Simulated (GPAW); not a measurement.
**C: plasmons and their dispersion**

Wanted: the plasmon energy of C and how it moves with q. The cell comes from an older database entry, whose edges can differ from later determinations, mostly by under a per cent.

Method: DFT, PBE, plane-wave PAW (GPAW data sets), scalar-relativistic, linear-response TDDFT with the ALDA kernel, finite momentum transfer, in GPAW 26.7.0.

Most raw output is cut from this account.

The database entry behind the starting cell differs from later determinations by our own check (an axis about 1.2 % long against later determinations), so it need not match the best structure at ambient conditions.

### 1. Set-up

The structure is hexagonal, space group P6_3mc (No. 186). The conventional cell has a = 2.470 Å, b = 2.470 Å, c = 6.790 Å, α = 90.00°, β = 90.00°, γ = 120.00°. Nearest to C lie 3 C at 1.43 Å. C has 3 C at 1.43 Å nearest.

### 2. Ground state

First the ground state: is it a metal or has it a gap?

This step: DFT, PBE, plane-wave PAW (GPAW data sets), scalar-relativistic, ground state (GPAW 26.7.0).

Contents of gs.py:

```python
from ase import Atoms
from ase.dft.bandgap import bandgap
from gpaw import GPAW, PW, FermiDirac

atoms = Atoms(['C', 'C', 'C', 'C'],
              cell=[[2.470000000000, 0.000000000000, 0.000000000000],
                    [-1.235000000000, 2.139082747300, 0.000000000000],
                    [0.000000000000, 0.000000000000, 6.790000000000]],
              scaled_positions=[[0.666666666700, 0.333333333300, 0.505000000000],
                                [0.333333333300, 0.666666666700, 0.005000000000],
                                [0.000000000000, 0.000000000000, 0.500000000000],
                                [0.000000000000, 0.000000000000, 0.000000000000]],
              pbc=[True, True, True])
atoms.calc = GPAW(mode=PW(500), xc='PBE', kpts={'size': (12, 12, 4), 'gamma': True},
                  occupations=FermiDirac(0.05), maxiter=150, txt='gs.txt')
print('energy (eV)', atoms.get_potential_energy())
print('Fermi level (eV)', atoms.calc.get_fermi_level())
print('valence electrons', atoms.calc.get_number_of_electrons())
print('gap (eV)', bandgap(atoms.calc, output=None)[0])
print('direct gap (eV)', bandgap(atoms.calc, direct=True, output=None)[0])
atoms.calc.write('gs.gpw')
```

Launch:

```sh
$ OMP_NUM_THREADS=1 python gs.py
```

The job ended after 12 s (1 thread of Arm Neoverse V2, shared host; peak memory 0.15 GiB).

Numbers from this step:

* energy: -36.79 eV
* Fermi energy: 6.009 eV
* electrons: 16

There are states at the Fermi level within the smearing, so the occupations stay smeared.

### 3. Bands for the response

The response needs many more empty bands than the density does.

This step: DFT, PBE, plane-wave PAW (GPAW data sets), scalar-relativistic, bands at fixed density (GPAW 26.7.0).

Contents of nscf.py:

```python
from ase.dft.bandgap import bandgap
from gpaw import GPAW, FermiDirac

calc = GPAW('gs.gpw').fixed_density(kpts={'size': (18, 18, 6), 'gamma': True}, nbands=46, convergence={'bands': 40},
                                    occupations=FermiDirac(0.05), txt='nscf.txt')
print('gap (eV)', bandgap(calc, output=None)[0])
print('direct gap (eV)', bandgap(calc, direct=True, output=None)[0])
print('top band over the Fermi level (eV)', min(calc.get_eigenvalues(kpt=k)[39] for k in range(len(calc.get_ibz_k_points()))) - calc.get_fermi_level())
calc.write('full.gpw', mode='all')
```

Launch:

```sh
$ OMP_NUM_THREADS=1 python nscf.py
```

Wall time 2.6 min (1 thread); peak memory 0.31 GiB.

### 4. Loss with ALDA

The adiabatic LDA kernel adds short-range exchange and correlation to the response; in crystals it binds no excitons.

This step: DFT, PBE, plane-wave PAW (GPAW data sets), scalar-relativistic, linear-response TDDFT with the ALDA kernel, finite momentum transfer (GPAW 26.7.0).

Contents of eels.py:

```python
import numpy as np
from gpaw.response.df import DielectricFunction

df = DielectricFunction('full.gpw', frequencies={'type': 'nonlinear', 'domega0': 0.03, 'omega2': 8},
                        ecut=60,
                        eta=0.2,
                        nbands=40,
                        txt='df.txt')
for i, q_c in enumerate([[0.0555555556, 0.0000000000, 0.0000000000], [0.1111111111, 0.0000000000, 0.0000000000], [0.1666666667, 0.0000000000, 0.0000000000], [0.2222222222, 0.0000000000, 0.0000000000], [0.3333333333, 0.0000000000, 0.0000000000], [0.3888888889, 0.0000000000, 0.0000000000]]):
    df.get_eels_spectrum(xc='ALDA', q_c=np.array(q_c), filename=f'eels_{i}.csv')
```

Launch:

```sh
$ OMP_NUM_THREADS=1 python eels.py
```

Elapsed: 3.7 min, on 1 thread; peak memory 0.31 GiB.

Read-outs, printed or worked out from the files:

```
centre of weight of the strongest loss peak in the window : 27.61 eV
```

The momentum lies along (0.87, 0.50, 0.00); sum at mesh points, not converged in k. Table of loss function −Im 1/ε(q,E) by energy loss; read off at these points:

| energy loss (eV) | q = 0.16 Å⁻¹ | q = 0.33 Å⁻¹ | q = 0.49 Å⁻¹ | q = 0.65 Å⁻¹ | q = 0.98 Å⁻¹ | q = 1.14 Å⁻¹ |
| --- | --- | --- | --- | --- | --- | --- |
| 0.0 | 0 | 0 | 0 | 0 | 0 | 0 |
| 1.0 | 0.0312 | 0.00721 | 0.00373 | 0.00278 | 0.00200 | 0.00177 |
| 2.0 | 0.0818 | 0.0621 | 0.0177 | 0.00794 | 0.00485 | 0.00422 |
| 3.0 | 0.0860 | 0.0997 | 0.0841 | 0.0488 | 0.0136 | 0.0102 |
| 4.0 | 0.0869 | 0.0971 | 0.103 | 0.109 | 0.0667 | 0.0529 |
| 5.0 | 0.161 | 0.136 | 0.169 | 0.185 | 0.141 | 0.126 |
| 6.0 | 0.440 | 0.289 | 0.193 | 0.227 | 0.313 | 0.336 |
| 6.9 | 0.980 | 0.874 | 0.442 | 0.249 | 0.272 | 0.310 |
| 7.0 | 0.923 | 0.966 | 0.531 | 0.255 | 0.265 | 0.298 |
| 7.6 | 0.441 | 0.668 | 1.03 | 0.494 | 0.237 | 0.237 |
| 8.0 | 0.235 | 0.383 | 0.748 | 0.638 | 0.241 | 0.222 |
| 8.4 | 0.136 | 0.198 | 0.428 | 0.950 | 0.285 | 0.233 |
| 9.0 | 0.0695 | 0.0946 | 0.159 | 0.419 | 0.370 | 0.262 |
| 10.0 | 0.0339 | 0.0406 | 0.0578 | 0.102 | 0.463 | 0.320 |
| 11.0 | 0.0354 | 0.0342 | 0.0374 | 0.0542 | 0.251 | 0.337 |
| 12.0 | 0.0897 | 0.0813 | 0.0620 | 0.0516 | 0.0880 | 0.218 |
| 13.0 | 0.106 | 0.0975 | 0.102 | 0.0905 | 0.0590 | 0.0860 |
| 14.0 | 0.119 | 0.116 | 0.132 | 0.124 | 0.105 | 0.0802 |
| 15.0 | 0.170 | 0.172 | 0.137 | 0.150 | 0.132 | 0.144 |
| 16.0 | 0.304 | 0.219 | 0.232 | 0.158 | 0.160 | 0.159 |
| 17.0 | 0.238 | 0.292 | 0.240 | 0.243 | 0.185 | 0.187 |
| 18.0 | 0.419 | 0.375 | 0.350 | 0.265 | 0.202 | 0.211 |
| 19.0 | 0.493 | 0.368 | 0.384 | 0.370 | 0.279 | 0.234 |
| 20.0 | 0.447 | 0.661 | 0.545 | 0.408 | 0.292 | 0.268 |
| 21.0 | 1.11 | 0.654 | 0.637 | 0.535 | 0.381 | 0.297 |
| 22.0 | 0.850 | 0.950 | 0.851 | 0.779 | 0.448 | 0.382 |
| 23.0 | 1.35 | 1.29 | 1.13 | 0.918 | 0.597 | 0.459 |
| 24.0 | 1.48 | 1.39 | 1.36 | 1.13 | 0.744 | 0.592 |
| 25.0 | 1.71 | 1.86 | 1.47 | 1.37 | 0.956 | 0.768 |
| 26.0 | 2.04 | 1.78 | 1.91 | 1.48 | 1.18 | 0.888 |
| 27.0 | 2.62 | 2.30 | 1.91 | 1.90 | 1.34 | 1.17 |
| 28.0 | 2.58 | 2.49 | 2.34 | 1.79 | 1.54 | 1.25 |
| 28.2 | 2.68 | 2.51 | 2.40 | 1.81 | 1.51 | 1.29 |
| 28.4 | 2.78 | 2.56 | 2.36 | 1.83 | 1.52 | 1.34 |
| 28.5 | 2.80 | 2.55 | 2.31 | 1.86 | 1.53 | 1.37 |
| 29.0 | 2.58 | 2.41 | 2.24 | 2.11 | 1.60 | 1.44 |
| 29.3 | 2.28 | 2.38 | 2.24 | 2.18 | 1.61 | 1.45 |
| 30.0 | 1.85 | 2.02 | 2.09 | 1.96 | 1.65 | 1.52 |
| 31.0 | 1.42 | 1.46 | 1.79 | 1.85 | 1.69 | 1.48 |
| 32.0 | 1.05 | 1.24 | 1.37 | 1.66 | 1.76 | 1.56 |
| 33.0 | 0.921 | 0.944 | 1.14 | 1.27 | 1.53 | 1.57 |
| 34.0 | 0.839 | 0.862 | 0.952 | 1.10 | 1.29 | 1.36 |
| 35.0 | 0.717 | 0.835 | 0.863 | 0.953 | 1.16 | 1.19 |
| 36.0 | 0.661 | 0.615 | 0.682 | 0.734 | 0.968 | 1.08 |

### 5. Loss at finite momentum

The inverse dielectric function at finite momentum is what electrons and inelastic X-rays measure.

This step: DFT, PBE, plane-wave PAW (GPAW data sets), scalar-relativistic, RPA, finite momentum transfer (GPAW 26.7.0).

Edit eels.py of step 4 so:

```diff
@@ -9,2 +9,2 @@
 for i, q_c in enumerate([[0.0555555556, 0.0000000000, 0.0000000000], [0.1111111111, 0.0000000000, 0.0000000000], [0.1666666667, 0.0000000000, 0.0000000000], [0.2222222222, 0.0000000000, 0.0000000000], [0.3333333333, 0.0000000000, 0.0000000000], [0.3888888889, 0.0000000000, 0.0000000000]]):
-    df.get_eels_spectrum(xc='ALDA', q_c=np.array(q_c), filename=f'eels_{i}.csv')
+    df.get_eels_spectrum(xc='RPA', q_c=np.array(q_c), filename=f'eels_{i}.csv')
```

Launch:

```sh
$ OMP_NUM_THREADS=1 python eels.py
```

Run time: 3.6 min. Hardware: 1 thread; peak memory 0.22 GiB.

The loss function −Im 1/ε(q,E) has structure finer than the step of the table below, so its rows give means over 2 eV, whole bins alone (the curve runs from 0 to 36 eV). Peaks (eV: height): q = 0.16 Å⁻¹ 6.9: 1.00, 28.7: 2.79; q = 0.33 Å⁻¹ 7.2: 1.01, 28.4: 2.52; q = 0.49 Å⁻¹ 7.7: 1.02, 28.2: 2.35; q = 0.65 Å⁻¹ 8.5: 0.938, 29.3: 2.15; q = 0.98 Å⁻¹ 10.2: 0.469, 32.1: 1.78.

The momentum lies along (0.87, 0.50, 0.00); sum at mesh points, not converged in k. The loss function −Im 1/ε(q,E) by energy loss; means over each step:

| energy loss (eV) | q = 0.16 Å⁻¹ | q = 0.33 Å⁻¹ | q = 0.49 Å⁻¹ | q = 0.65 Å⁻¹ | q = 0.98 Å⁻¹ | q = 1.14 Å⁻¹ |
| --- | --- | --- | --- | --- | --- | --- |
| 2 | 0.0718 | 0.0515 | 0.0270 | 0.0123 | 0.00488 | 0.00399 |
| 4 | 0.0961 | 0.0997 | 0.107 | 0.0975 | 0.0579 | 0.0443 |
| 6 | 0.504 | 0.363 | 0.224 | 0.206 | 0.231 | 0.225 |
| 8 | 0.347 | 0.490 | 0.616 | 0.565 | 0.247 | 0.223 |
| 10 | 0.0398 | 0.0482 | 0.0734 | 0.161 | 0.393 | 0.285 |
| 12 | 0.0791 | 0.0744 | 0.0658 | 0.0575 | 0.123 | 0.226 |
| 14 | 0.134 | 0.121 | 0.117 | 0.117 | 0.0895 | 0.0865 |
| 16 | 0.254 | 0.229 | 0.195 | 0.160 | 0.143 | 0.133 |
| 18 | 0.406 | 0.358 | 0.308 | 0.264 | 0.192 | 0.181 |
| 20 | 0.593 | 0.575 | 0.505 | 0.409 | 0.271 | 0.233 |
| 22 | 0.976 | 0.930 | 0.816 | 0.686 | 0.420 | 0.321 |
| 24 | 1.54 | 1.41 | 1.29 | 1.11 | 0.681 | 0.520 |
| 26 | 2.06 | 1.91 | 1.73 | 1.49 | 1.02 | 0.786 |
| 28 | 2.63 | 2.43 | 2.12 | 1.81 | 1.40 | 1.14 |
| 30 | 1.90 | 2.03 | 2.07 | 2.01 | 1.57 | 1.40 |
| 32 | 1.10 | 1.23 | 1.43 | 1.64 | 1.70 | 1.52 |
| 34 | 0.839 | 0.888 | 0.993 | 1.13 | 1.37 | 1.41 |

### 6. What came out

```
centre of weight of the strongest loss peak in the window (loss with ALDA, q = 0.16 per Å) : 27.6 eV
```

What this shows: At q = 0.16 Å⁻¹ the loss function has distinct maxima near 21.0 eV, 23.5 eV, 27.5 eV and 28.6 eV. Loss with ALDA: the centre of weight of the main loss peak, taken over the points above half height, moves from 27.6 eV at q = 0.16 Å⁻¹ to 28.9 eV at 0.65 Å⁻¹. Loss at finite momentum: the centre of weight of the main loss peak, taken over the points above half height, moves from 27.9 eV at q = 0.33 Å⁻¹ to 29.2 eV at 0.65 Å⁻¹. Heights and fine structure depend on the k-mesh and the broadening typed. The window ends at 36 eV, and stronger loss can lie above it. 

[Machine, clock and banner lines and Python warnings are left out of the logs.]

[Logs are printed without paths, hosts, clocks, repeated set-up lines and the standing remarks that a program may print on its own settings, such as how far it seeks lower states.]

[Hosts, paths, dates, database ids (printed as entryN), source tags and the programs' standing remarks are cut or masked in the printed files.]
